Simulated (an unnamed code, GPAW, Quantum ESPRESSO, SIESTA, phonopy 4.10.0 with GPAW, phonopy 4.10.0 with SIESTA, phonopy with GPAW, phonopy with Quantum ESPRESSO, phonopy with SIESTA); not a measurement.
# BeS (F-43m): phonons from several programs, part 2 of 3

How far do programs and bases agree on the phonons of BeS (F-43m)?

Quantum ESPRESSO 7.5; DFT PBE, plane waves, GBRV ultrasoft pseudopotentials (first level; the others are named where they enter).

So far, highest frequency (cm⁻¹): step 5 (from forces to phonons, Quantum ESPRESSO PBE (own cell)) 649.

The database entry behind the starting cell differs from later determinations by our own check (0.1 to 0.3 % short, probably kX units), so it need not match the best structure at ambient conditions.

## (7) Displaced cells, SIESTA PBE SZP (own cell)

Level of this step: DFT PBE, numerical atomic orbitals (SZP), PseudoDojo norm-conserving pseudopotentials converted to PSML (SIESTA).

forces.py reads:

```python
import os
import numpy as np
from ase.io import read, write
from ase.units import Rydberg
from ase.calculators.siesta import Siesta
from ase.calculators.siesta.parameters import Species
from glob import glob

def calculator(label):
    return Siesta(label='siesta', directory=label, command='mpirun -n 4 siesta < PREFIX.fdf > PREFIX.out', xc='PBE', basis_set='SZP',
                  energy_shift=0.002 * Rydberg, mesh_cutoff=800 * Rydberg, spin='non-polarized', pseudo_path=os.path.abspath('pseudo'), symlink_pseudos=True,
                  species=[Species(symbol=e, basis_set='SZP', pseudopotential=e + '.psml') for e in ['Be', 'S']],
                  fdf_arguments={'kgrid.MonkhorstPack': ['4 0 0 0.0', '0 4 0 0.0', '0 0 4 0.0'], 'SCF.DM.Tolerance': 1e-6, 'MaxSCFIterations': 200, 'SCF.MustConverge': True,
                                 'ElectronicTemperature': '0.01 eV', 'SCF.Mixer.Weight': 0.2, 'SCF.Mixer.History': 8, 'Diag.ParallelOverK': True, 'PAO.Polarization.NonPerturbative': True,
                                 'Grid.CellSampling': ['0.5 0.5 0.0', '0.5 0.0 0.5', '0.0 0.5 0.5']})

forces = []
for name in sorted(glob('POSCAR-*')):
    atoms = read(name, format='vasp')
    atoms.calc = calculator(name.replace('POSCAR', 'disp'))
    forces.append(atoms.get_forces())
    print(name, 'energy', round(atoms.get_potential_energy(), 6), 'eV  largest force', round(float(abs(forces[-1]).max()), 5), 'eV/A', flush=True)
np.save('forces.npy', np.array(forces))
```

POSCAR reads:

```
Be S 
 1.0000000000000000
    -2.4448955000000003    0.0000000000000000    2.4448955000000003
     0.0000000000000000    2.4448954999999994    2.4448954999999999
    -2.4448955000000003    2.4448954999999999    0.0000000000000000
 Be  S  
   1   1
Direct
 -0.0000000000000000  0.0000000000000000  0.0000000000000000
  0.2500000000000001  0.2500000000000000  0.2500000000000000
```

displace.py reads:

```python
import phonopy
from phonopy.interface.calculator import read_crystal_structure, write_supercells_with_displacements

cell, info = read_crystal_structure('POSCAR', interface_mode='vasp')
ph = phonopy.Phonopy(cell, supercell_matrix=[2, 2, 2], primitive_matrix='P')
ph.generate_displacements(distance=0.01)
write_supercells_with_displacements('vasp', ph.supercell, ph.supercells_with_displacements)
ph.save('phonopy_disp.yaml')
print(len(ph.supercells_with_displacements), 'displaced supercells of', len(ph.supercell), 'atoms')
```

The run is started by

```console
$ python displace.py
$ python forces.py
```

The program printed:

```text
POSCAR-001 energy -5449.033684 eV  largest force 0.11341 eV/A
POSCAR-002 energy -5449.033551 eV  largest force 0.13302 eV/A
```

Numbers from this step:

* net force left over, by displaced cell: 0.00301, 0.00291 eV/Å

The largest force components lie between 0.11 and 0.13 eV/Å.

## (8) From forces to phonons, SIESTA PBE SZP (own cell)

phonons.py reads:

```python
import numpy as np
import phonopy

ph = phonopy.load('phonopy_disp.yaml', produce_fc=False, is_nac=False)
f = np.load('forces.npy')
ph.forces = f - f.mean(axis=1, keepdims=True)
ph.produce_force_constants()
ph.symmetrize_force_constants()
ph.run_mesh([2, 2, 2], is_gamma_center=True)
for q, w, x in zip(ph.mesh.qpoints, ph.mesh.weights, ph.mesh.frequencies):
    print('q', np.round(q, 4), 'weight', w, 'THz', np.round(x, 3))
ph.run_mesh([15, 15, 15], is_gamma_center=True)
ph.run_thermal_properties(temperatures=[100, 300], cutoff_frequency=0.05)
for t, F, S, C in zip(*ph.thermal_properties.thermal_properties):
    print(f'T {t:.0f} K  F {F:.3f} kJ/mol  S {S:.3f} J/K/mol  Cv {C:.3f} J/K/mol')
```

The run is started by

```console
$ python phonons.py
```

The program printed:

```text
q [0. 0. 0.] weight 1 THz [-0.     0.     0.    22.808 22.808 22.808]
q [-0.5  0.   0. ] weight 4 THz [ 4.947  4.947 13.024 22.458 22.458 22.515]
q [-0.5 -0.5  0. ] weight 3 THz [ 6.969  6.969 13.412 21.638 21.638 23.809]
T 100 K  F 18.030 kJ/mol  S 4.809 J/K/mol  Cv 9.886 J/K/mol
T 300 K  F 14.936 kJ/mol  S 26.153 J/K/mol  Cv 30.971 J/K/mol
```

Worked out from the results:

| Item | Value |
| --- | --- |
| mean frequency | 506.3 cm⁻¹ |
| Debye temperature (second moment) | 1052 K |
| logarithmic mean frequency | 426.5 cm⁻¹ |
| highest optical zone-centre mode (no LO-TO term) | 760.8 cm⁻¹ |
| lowest optical zone-centre mode | 760.8 cm⁻¹ |
| lowest mode on the q mesh (acoustic ones at the zone centre apart) | 165.0 cm⁻¹ |
| zero-point energy per atom | 94.16 meV |
| heat capacity at 300 K | 15.49 J/(mol atoms K) |
| vibrational entropy at 300 K | 13.09 J/(mol atoms K) |

No LO-TO term; unit eigenvectors of the mass-weighted matrix. Modes at Γ, with each element's share of the kinetic energy:

```
mode  frequency (cm⁻¹)  symmetry  Be %  S %
   1               0.0        T2    22   78
   2               0.0        T2    22   78
   3               0.0        T2    22   78
   4             760.8        T2    78   22
   5             760.8        T2    78   22
   6             760.8        T2    78   22
```

Frequencies (cm⁻¹) at each irreducible wavevector; negative means imaginary. Frequencies by wavevector:

```csv
q (fractions),star,mode 1,mode 2,mode 3,mode 4,mode 5,mode 6
0 0 0,1,0,0,0,760.8,760.8,760.8
-0.5 0 0,4,165,165,434.4,749.1,749.1,751
-0.5 -0.5 0,3,232.5,232.5,447.4,721.8,721.8,794.2
```

Phonopy, no LO-TO term. Phonon branches along the path, in cm⁻¹:

```csv
point,branch 1,branch 2,branch 3,branch 4,branch 5,branch 6
Γ,0,0,0,761,761,761
halfway,160,160,313,743,743,780
X,232,232,447,722,722,794
halfway,228,257,441,721,724,790
U,215,297,426,718,731,783
jump to K,215,297,426,718,731,783
halfway,130,199,323,745,755,764
Γ,0,0,0,761,761,761
halfway,116,116,296,755,755,760
L,165,165,434,749,749,751
halfway,198,262,421,726,742,772
W,270,273,422,725,725,779
halfway,250,253,436,723,723,787
X,232,232,447,722,722,794
```

The phonon branches as a text plot (rows in cm⁻¹):

```
    778 | ***************************    ***        *************
    745 |**********      *********************************
    711 |          ***********                        ***********
    678 |
    645 |
    612 |
    579 |
    546 |
    513 |
    480 |
    447 |          ******                        ****        ****
    414 |         *      *****                  *    ********
    381 |        *            *               **
    347 |       *              *             *
    314 |      *          ***   *
    281 |     *         **   *   *          *          ******
    248 |            ***      **  *        *         ** **  *****
    215 |    *   **** ******    *         *         *  *
    182 |   *   *           **     *              *****
    149 |     **              ** *       *    ****
    116 |  * *                  *** *   *   **
     83 |   *                     **      **
     50 | **                        *** **
     17 |**                          ***
         Γ           X  U|K            Γ         L        W     X
```

The phonon density of states has structure finer than the step of the table below, so its rows give means over 25 cm⁻¹, whole bins alone (the curve runs from -10 to 828 cm⁻¹). Peaks (cm⁻¹: height): Be 738.3: 0.0451; S 216.6: 0.0127, 416.8: 0.0207, 743.5: 0.0104.

Phonopy on the run's constants, 19x19x19 mesh, Gaussian sigma 6.0 cm-1. Table of phonon density of states by wavenumber; means over each step; values in 1/cm⁻¹/cell:

```csv
wavenumber (cm⁻¹),Be,S
25,3.6e-5,1.2e-4
50,1.3e-4,4.7e-4
75,3.0e-4,0.00108
100,5.5e-4,0.00198
125,9.6e-4,0.00350
150,0.00171,0.00633
175,0.00285,0.0107
200,0.00303,0.0115
225,0.00296,0.0114
250,0.00203,0.00840
275,0.00173,0.00783
300,9.1e-4,0.00449
325,2.6e-4,0.00170
350,3.0e-4,0.00239
375,3.7e-4,0.00387
400,4.8e-4,0.00910
425,3.7e-4,0.0149
450,1.2e-5,0.00128
475,0,1.0e-6
500,0,0
525,0,0
550,0,0
575,0,0
600,0,0
625,0,0
650,0,0
675,0,0
700,0.00116,1.4e-4
725,0.0331,0.00566
750,0.0362,0.00845
775,0.0267,0.00442
800,0.00382,3.1e-4
```

Harmonic thermodynamic functions per atom, summed by phonopy over a mesh off the zone centre; melting is ignored. Thermodynamic functions:

```csv
T (K),F_vib (meV/atom),S (J/mol-atom/K),C_V (J/mol-atom/K)
0,94.16,0,0
50,94.11,0.413,1.25
100,93.43,2.414,4.947
200,88.19,7.751,10.89
300,77.37,13.09,15.49
400,61.21,17.99,18.52
500,40.26,22.34,20.4
600,15.08,26.18,21.61
700,-13.85,29.57,22.4
800,-46.1,32.6,22.95
900,-81.33,35.33,23.34
1000,-119.2,37.81,23.63
```

The highest mode goes from 649 cm⁻¹ in the first level to 794 cm⁻¹, in a cell 0.8 % larger, far more than the cell should explain.

## (9) Side by side: Quantum ESPRESSO PBE GBRV ultrasoft 45 (own cell) and SIESTA PBE SZP (own cell)

Modes are matched by rank at each shared wavevector, so modes of unlike symmetry can be paired where their order differs.

Numbers from this step:

```yaml
root_mean_square_difference: 156.0 cm⁻¹
largest_difference: 222.2 cm⁻¹
root_mean_square_difference_on_the_path: 141.4 cm⁻¹
largest_difference_on_the_path: 222.2 cm⁻¹
```

The 12 of 15 modes that differ most. Frequencies side by side:

```
q (reciprocal lattice)  mode  Quantum ESPRESSO PBE GBRV ultrasoft 45 (own cell) (cm⁻¹)  SIESTA PBE SZP (own cell) (cm⁻¹)
                 0 0 0     4                                                     558.3                             760.8
                 0 0 0     5                                                     558.3                             760.8
                 0 0 0     6                                                     558.3                             760.8
              -0.5 0 0     3                                                     367.5                             434.4
              -0.5 0 0     4                                                       537                             749.1
              -0.5 0 0     5                                                       537                             749.1
              -0.5 0 0     6                                                     603.3                               751
           -0.5 -0.5 0     1                                                     233.2                             232.5
           -0.5 -0.5 0     3                                                     368.1                             447.4
           -0.5 -0.5 0     4                                                     499.6                             721.8
           -0.5 -0.5 0     5                                                     499.6                             721.8
           -0.5 -0.5 0     6                                                     649.3                             794.2
```

Lines: Quantum ESPRESSO PBE GBRV ultrasoft 45 (own cell). Phonon branches along the path, in cm⁻¹:

```
  point  branch 1  branch 2  branch 3  branch 4  branch 5  branch 6
      Γ         0         0         0       558       558       558
halfway       158       158       265       534       534       606
      X       233       233       368       500       500       649
halfway       229       254       361       503       508       639
      U       215       290       345       511       530       613
      K       215       290       345       511       530       613
halfway       128       191       276       545       548       584
      Γ         0         0         0       558       558       558
halfway       114       114       257       548       548       582
      L       164       164       368       537       537       603
halfway       195       249       352       523       554       588
      W       263       268       338       506       564       585
halfway       249       249       355       503       520       629
      X       233       233       368       500       500       649
```

The same for SIESTA PBE SZP (own cell):

```csv
point,branch 1,branch 2,branch 3,branch 4,branch 5,branch 6
Γ,0,0,0,761,761,761
X,232,232,447,722,722,794
U,215,297,426,718,731,783
K,215,297,426,718,731,783
Γ,0,0,0,761,761,761
L,165,165,434,749,749,751
W,270,273,422,725,725,779
X,232,232,447,722,722,794
```

The first set of phonon branches as a text plot (rows in cm⁻¹):

```
    778 |
    745 |
    711 |
    678 |
    645 |         *******                                     ***
    612 |      ***       ***                   ******       **
    579 |  ****             *********    ******      *******
    546 |*******          ******************************   **
    513 |       **************                       ************
    480 |
    447 |
    414 |
    381 |           ***                          ***           **
    347 |         **   ******                  **   ***********
    314 |        *        ** ***              *
    281 |       *       **  **  *            *         *****
    248 |      *     ***      *  *          *         *  ********
    215 |     *   ***  *****   *  *        *         * **
    182 |    *  **          **  *         *       *****
    149 |   * **              ** * *     *    *****
    116 |    *                  *** *       **
     83 |  **                     **    * **
     50 | **                        *** **
     17 |**                          ***
         Γ           X   K             Γ         L        W     X
```

Differences on the mesh leave out the acoustic modes at Γ and count each listed wavevector once.

The largest difference on the solved modes is 222.2 cm⁻¹, 34 % of the first level's highest frequency, between 500 and 722 cm⁻¹ as paired by rank. With one functional a miss of this size is no scatter between programs: it points to the atomic-orbital basis or the pseudopotentials of the second run.

## (10) Displaced cells, GPAW PBE dzp

Atomic orbitals (dzp) on a grid make a smaller and less complete basis than plane waves.

This step: DFT PBE, scalar-relativistic, numerical atomic orbitals (dzp), GPAW PAW setups (GPAW 26.7.0).

forces.py reads:

```python
import os
import numpy as np
from ase.io import read, write
from gpaw import GPAW, FermiDirac
from glob import glob
from ase.parallel import parprint, world

def calculator(label):
    return GPAW(mode='lcao', basis='dzp', h=0.14, xc='PBE', kpts={'size': (4, 4, 4), 'gamma': True},
                occupations=FermiDirac(0.01), convergence={'density': 1e-7}, maxiter=200, txt=label + '.txt')

forces = []
for name in sorted(glob('POSCAR-*')):
    atoms = read(name, format='vasp')
    atoms.calc = calculator(name.replace('POSCAR', 'disp'))
    forces.append(atoms.get_forces())
    parprint(name, 'energy', round(atoms.get_potential_energy(), 6), 'eV  largest force', round(float(abs(forces[-1]).max()), 5), 'eV/A', flush=True)
if world.rank == 0:
    np.save('forces.npy', np.array(forces))
```

POSCAR reads:

```
Be S 
 1.0000000000000000
    -2.4386302000000000    0.0000000000000000    2.4386301999999991
     0.0000000000000000    2.4386301999999995    2.4386302000000000
    -2.4386302000000000    2.4386301999999986    0.0000000000000000
 Be  S  
   1   1
Direct
 -0.0000000000000000  0.0000000000000000  0.0000000000000000
  0.2500000000000001  0.2500000000000000  0.2500000000000000
```

displace.py is that of step 7.

The run is started by

```console
$ python displace.py
$ mpirun -n 4 gpaw python forces.py
```

The program printed:

```text
POSCAR-001 energy -73.881823 eV  largest force 0.07363 eV/A
POSCAR-002 energy -73.882004 eV  largest force 0.05554 eV/A
```

Worked out from the results:

* net force left over, by displaced cell: 4.80e-4, 0.03393 eV/Å

The largest force components lie between 0.056 and 0.074 eV/Å. The forces don't sum to zero: up to 0.034 eV/Å is left over, a ripple of the grid that the frequencies inherit.

## (11) Force constants by phonopy, GPAW PBE dzp

phonons.py is that of step 8.

The run is started by

```console
$ python phonons.py
```

The program printed:

```text
q [0. 0. 0.] weight 1 THz [-0.     0.     0.    16.427 16.427 16.427]
q [-0.5  0.   0. ] weight 4 THz [-2.711 -2.711  9.558 17.097 17.097 19.553]
q [-0.5 -0.5  0. ] weight 3 THz [ 3.819  3.819  9.608 16.212 16.212 20.761]
T 100 K  F 12.798 kJ/mol  S 10.250 J/K/mol  Cv 12.638 J/K/mol
T 300 K  F 8.297 kJ/mol  S 34.182 J/K/mol  Cv 32.459 J/K/mol
```

Numbers from this step:

```yaml
share_of_modes_beyond_3i_cm_minus1_on_the_dense_interpolated_mesh: 0.0862
lowest_frequency_on_the_path: -90.43 cm⁻¹
highest_optical_zone_centre_mode_no_lo_to_term: 547.9 cm⁻¹
lowest_optical_zone_centre_mode: 547.9 cm⁻¹
lowest_mode_on_the_q_mesh_acoustic_ones_at_the_zone_centre_apart: -90.43 cm⁻¹
```

No LO-TO term; unit eigenvectors of the mass-weighted matrix. Modes at Γ, with each element's share of the kinetic energy:

| mode | frequency (cm⁻¹) | symmetry | Be % | S % |
| --- | --- | --- | --- | --- |
| 1 | 0.0 | T2 | 22 | 78 |
| 2 | 0.0 | T2 | 22 | 78 |
| 3 | 0.0 | T2 | 22 | 78 |
| 4 | 547.9 | T2 | 78 | 22 |
| 5 | 547.9 | T2 | 78 | 22 |
| 6 | 547.9 | T2 | 78 | 22 |

(Continued in part 3 of 3.)

[Host names and launcher messages were left out of these logs when they were recorded.]

[Logs are printed without paths, hosts, clocks, repeated set-up lines and the standing remarks that a program may print on its own settings, such as how far it seeks lower states.]

[Hosts, paths, dates, database ids (printed as entryN), source tags and the programs' standing remarks are cut or masked in the printed files.]
